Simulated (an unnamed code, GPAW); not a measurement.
# Energy-loss spectra of VO2 (model structure) at finite momentum

What would EELS show for VO2 (model structure) at finite q? The structure is a model built here, which may or may not match a known phase. The cell is first relaxed with the unnamed code.

Method: DFT, revPBE, plane-wave PAW (GPAW data sets), scalar-relativistic, RPA, finite momentum transfer, in GPAW 26.7.0.

Most raw output is cut from this account.

## Step 1: The structure

The cell holds 3 atoms: 1 V and 2 O. Its edges and angles: a = 2.571 Å, b = 2.571 Å, c = 28.578 Å, α = 90.0°, β = 90.0°, γ = 120.0°. All S replaced by O in a single layer of VS2. Vacuum lies along c. The height across the vacuum is the one that the program set for its solve, not the one typed.

Coordinates:

```cif
data_structure
_symmetry_space_group_name_H-M 'P 1'
_symmetry_Int_Tables_number 1
_cell_length_a 2.5713
_cell_length_b 2.5713
_cell_length_c 28.5778
_cell_angle_alpha 90.000
_cell_angle_beta 90.000
_cell_angle_gamma 120.000
_cell_volume 163.63
loop_
_atom_site_label
_atom_site_type_symbol
_atom_site_fract_x
_atom_site_fract_y
_atom_site_fract_z
_atom_site_occupancy
V1 V 0.00000 0.00000 0.33175 1
O2 O 0.33333 0.66667 0.37355 1
O3 O 0.33333 0.66667 0.28996 1
```

## Step 2: Relaxation

The structure was built or cut out here, so it is relaxed before any spectrum is computed.

This step: DFT, revPBE, plane-wave PAW, default files, scalar-relativistic, relaxation (unnamed code).

The input, input.yaml:

```yaml
crystal:
  lattice:
    - [2.5713309476, -2.9e-09, 0.0]
    - [-1.2856654713, 2.2268379236, 0.0]
    - [0.0, 0.0, 18.96166474]
  atoms:
    - { symbol: V, position: [0.0, 0.0, 0.5], spin: 2.0 }
    - { symbol: O, position: [0.3333333333, 0.6666666667, 0.56299323] }
    - { symbol: O, position: [0.3333333333, 0.6666666667, 0.43700677] }
  periodic: [true, true, false]
magnetization:
  spin_polarized: true
kpoints:
  mp_grid: { grid: [10, 10, 1] }
scf:
  occupations: { method: fermi_dirac, width: 0.05 }
hamiltonian:
  xc: revpbe
output:
  forces: true
  stress: true
  write_density: true
  write_potential: true
  elf: true
  volumetric_format: npy
relax:
  f_tol: 0.02
  max_steps: 50
  cell: {}
```

Started as:

```sh
$ dft run input.yaml --threads 1 --pin off --max-ram 4096MiB --backend cpu --events-out ev --progress --plain --runs-dir out
```

Elapsed: 73 s, on 1 thread of Arm Neoverse V2, shared host; peak memory 0.44 GiB.

With the open boundary the program solves in a cell lengthened to 28.6 Å along the normal; volumes below are of that cell.

Step by step:

```csv
step,energy less that of the first step (eV),largest force component (eV/Å),volume (Å³)
1,0.0000,0.5619,163.63
2,-0.4907,0.6610,179.98
3,-0.5326,0.2855,184.66
4,-0.5363,0.0117,186.12
5,-0.5362,0.0002,186.24
6*,-0.5830,0.0070,186.24
7,-0.5844,0.0009,187.91
8,-0.5842,0.0002,188.11
9*,-0.5856,0.0001,188.11
```

Relaxation steps marked * repeat the geometry before them on a plane-wave basis chosen anew for their cell, so energy and pressure can jump there.

The run keeps the 12 symmetry operations that it works with, so distortions that break them were not tested.

```csv
cell as run,before,after,change
a (Å),2.571,2.757,+7.2 %
b (Å),2.571,2.757,+7.2 %
```

The atoms that moved most (Å, along periodic axes as changes of fractional coordinates times the final cell, across vacuum about the mean position):

| atom | dx | dy | dz | length |
| --- | --- | --- | --- | --- |
| O2 | 0.000 | 0.000 | -0.057 | 0.057 |
| O3 | 0.000 | 0.000 | 0.057 | 0.057 |

Final coordinates:

```
V O
1.0
     2.75690    0.00000    0.00000
    -1.37845    2.38755    0.00000
     0.00000    0.00000   28.57783
V O
1 2
Direct
  0.00000 0.00000 0.33175
  0.33333 0.66667 0.37154
  0.33333 0.66667 0.29197
```

The relaxation ends with a largest force component of 1.3e-4 eV/Å.

## Step 3: Ground state

The self-consistent density comes first; it also tells whether there is a gap, which decides the occupations and the need for a Drude term.

This step: DFT, revPBE, plane-wave PAW (GPAW data sets), scalar-relativistic, ground state (GPAW 26.7.0).

The cell differs from the one that the last finished run ended in (c 28.578 → 18.962 Å).

The input, gs.py:

```python
from ase import Atoms
from ase.dft.bandgap import bandgap
from gpaw import GPAW, PW, FermiDirac

atoms = Atoms(['V', 'O', 'O'],
              cell=[[2.756903341519, -0.000000003080, 0.000000000000],
                    [-1.378451668092, 2.387548331074, 0.000000000000],
                    [0.000000000000, 0.000000000000, 18.961664740000]],
              scaled_positions=[[1.000000000000, 1.000000000000, 0.500000000000],
                                [0.333333333333, 0.666666666667, 0.559967629200],
                                [0.333333333333, 0.666666666667, 0.440032370800]],
              pbc=[True, True, False])
atoms.set_initial_magnetic_moments([2.0, 0.0, 0.0])
atoms.calc = GPAW(mode=PW(450), xc='revPBE', kpts={'size': (9, 9, 1), 'gamma': True},
                  occupations=FermiDirac(0.05), maxiter=150, txt='gs.txt')
print('energy (eV)', atoms.get_potential_energy())
print('Fermi level (eV)', atoms.calc.get_fermi_level())
print('valence electrons', atoms.calc.get_number_of_electrons())
print('gap (eV)', bandgap(atoms.calc, output=None)[0])
print('direct gap (eV)', bandgap(atoms.calc, direct=True, output=None)[0])
print('moments', atoms.get_magnetic_moments().round(3).tolist())
atoms.calc.write('gs.gpw')
```

Started as:

```sh
$ OMP_NUM_THREADS=1 python gs.py
```

Read-outs, printed or worked out from the files:

```
energy       : -22.19 eV
Fermi energy : -4.201 eV
electrons    : 25
site moments : 0.64, -0.009, -0.009 μB
```

There are states at the Fermi level within the smearing, so the occupations stay smeared.

## Step 4: Bands for the response

The response needs many more empty bands than the density does.

This step: DFT, revPBE, plane-wave PAW (GPAW data sets), scalar-relativistic, bands at fixed density (GPAW 26.7.0).

The input, nscf.py:

```python
from ase.dft.bandgap import bandgap
from gpaw import GPAW, FermiDirac

calc = GPAW('gs.gpw').fixed_density(kpts={'size': (32, 32, 1), 'gamma': True}, nbands=47, convergence={'bands': 41},
                                    occupations=FermiDirac(0.05), txt='nscf.txt')
print('gap (eV)', bandgap(calc, output=None)[0])
print('direct gap (eV)', bandgap(calc, direct=True, output=None)[0])
print('top band over the Fermi level (eV)', min(calc.get_eigenvalues(kpt=k)[40] for k in range(len(calc.get_ibz_k_points()))) - calc.get_fermi_level())
calc.write('full.gpw', mode='all')
```

Started as:

```sh
$ OMP_NUM_THREADS=1 python nscf.py
```

## Step 5: Loss at finite momentum

At finite momentum transfer the loss function −Im 1/ε shows plasmons and single-particle transitions.

This step: DFT, revPBE, plane-wave PAW (GPAW data sets), scalar-relativistic, RPA, finite momentum transfer (GPAW 26.7.0).

The input, eels.py:

```python
import numpy as np
from gpaw.response.df import DielectricFunction

df = DielectricFunction('full.gpw', frequencies={'type': 'nonlinear', 'domega0': 0.03, 'omega2': 8},
                        ecut=50,
                        eta=0.15,
                        nbands=41,
                        truncation='2D',
                        txt='df.txt')
for i, q_c in enumerate([[0.0937500000, 0.0937500000, 0.0000000000], [0.2500000000, 0.2500000000, 0.0000000000], [0.5000000000, 0.5000000000, 0.0000000000]]):
    df.get_eels_spectrum(xc='RPA', q_c=np.array(q_c), filename=f'eels_{i}.csv')
```

Started as:

```sh
$ OMP_NUM_THREADS=1 python eels.py
```

Read-outs, printed or worked out from the files:

| Quantity | Value |
| --- | --- |
| centre of weight of the strongest loss peak in the window | 9.784 eV |

The loss function −Im 1/ε(q,E) has structure finer than the step of the table below, so its rows give means over 0.5 eV, whole bins alone (the curve runs from 0 to 20.7 eV). Peaks (eV: height): q = 0.43 Å⁻¹ 9.75: 1.48; q = 1.14 Å⁻¹ 10.31: 0.392, 16.75: 0.162; q = 2.28 Å⁻¹ 6.99: 0.0201, 10.24: 0.0268, 13.08: 0.0843, 17.94: 0.0531.

The momentum lies along (0.50, 0.87, 0.00); shown as far as the bands summed reach, 21 eV; for a sheet the height is as the program scales it. The loss function −Im 1/ε(q,E) by energy loss; means over each step:

```csv
energy loss (eV),q = 0.43 Å⁻¹,q = 1.14 Å⁻¹,q = 2.28 Å⁻¹
0.5,0.0174,0.00135,9.6e-4
1.0,0.0282,0.00192,0.00122
1.5,0.0126,0.00228,0.00157
2.0,0.0196,0.00266,0.00258
2.5,0.0277,0.00433,0.00360
3.0,0.0609,0.00802,0.00481
3.5,0.0769,0.0116,0.00411
4.0,0.0441,0.0132,0.00723
4.5,0.0518,0.0188,0.0134
5.0,0.0631,0.0279,0.0182
5.5,0.0603,0.0290,0.0192
6.0,0.0671,0.0354,0.0168
6.5,0.0756,0.0352,0.0151
7.0,0.0812,0.0324,0.0195
7.5,0.0925,0.0304,0.0185
8.0,0.128,0.0359,0.0175
8.5,0.192,0.0404,0.0154
9.0,0.283,0.0502,0.0103
9.5,0.800,0.0915,0.00971
10.0,0.963,0.270,0.0190
10.5,0.376,0.332,0.0221
11.0,0.337,0.181,0.0143
11.5,0.279,0.117,0.0140
12.0,0.287,0.105,0.0201
12.5,0.290,0.0950,0.0449
13.0,0.271,0.121,0.0783
13.5,0.240,0.148,0.0525
14.0,0.278,0.122,0.0364
14.5,0.337,0.116,0.0315
15.0,0.320,0.124,0.0307
15.5,0.214,0.135,0.0346
16.0,0.171,0.144,0.0391
16.5,0.172,0.157,0.0382
17.0,0.171,0.153,0.0361
17.5,0.154,0.131,0.0451
18.0,0.140,0.101,0.0494
18.5,0.146,0.0974,0.0426
19.0,0.162,0.0964,0.0418
19.5,0.187,0.0956,0.0415
20.0,0.205,0.0995,0.0428
```

## Step 6: Outcome

| Property | Result |
| --- | --- |
| centre of weight of the strongest loss peak in the window (loss at finite momentum, q = 0.43 per Å) | 9.78 eV |

At q = 0.43 Å⁻¹ the loss function has distinct maxima near 9.8 eV and 14.7 eV. Heights and fine structure depend on the k-mesh and the broadening typed. The window ends at 21 eV, and stronger loss can lie above it. 

[Machine, clock and banner lines and Python warnings are left out of the logs.]

[Logs are printed without paths, hosts, clocks, repeated set-up lines and the standing remarks that a program may print on its own settings, such as how far it seeks lower states.]

[Hosts, paths, dates, database ids (printed as entryN), source tags and the programs' standing remarks are cut or masked in the printed files.]
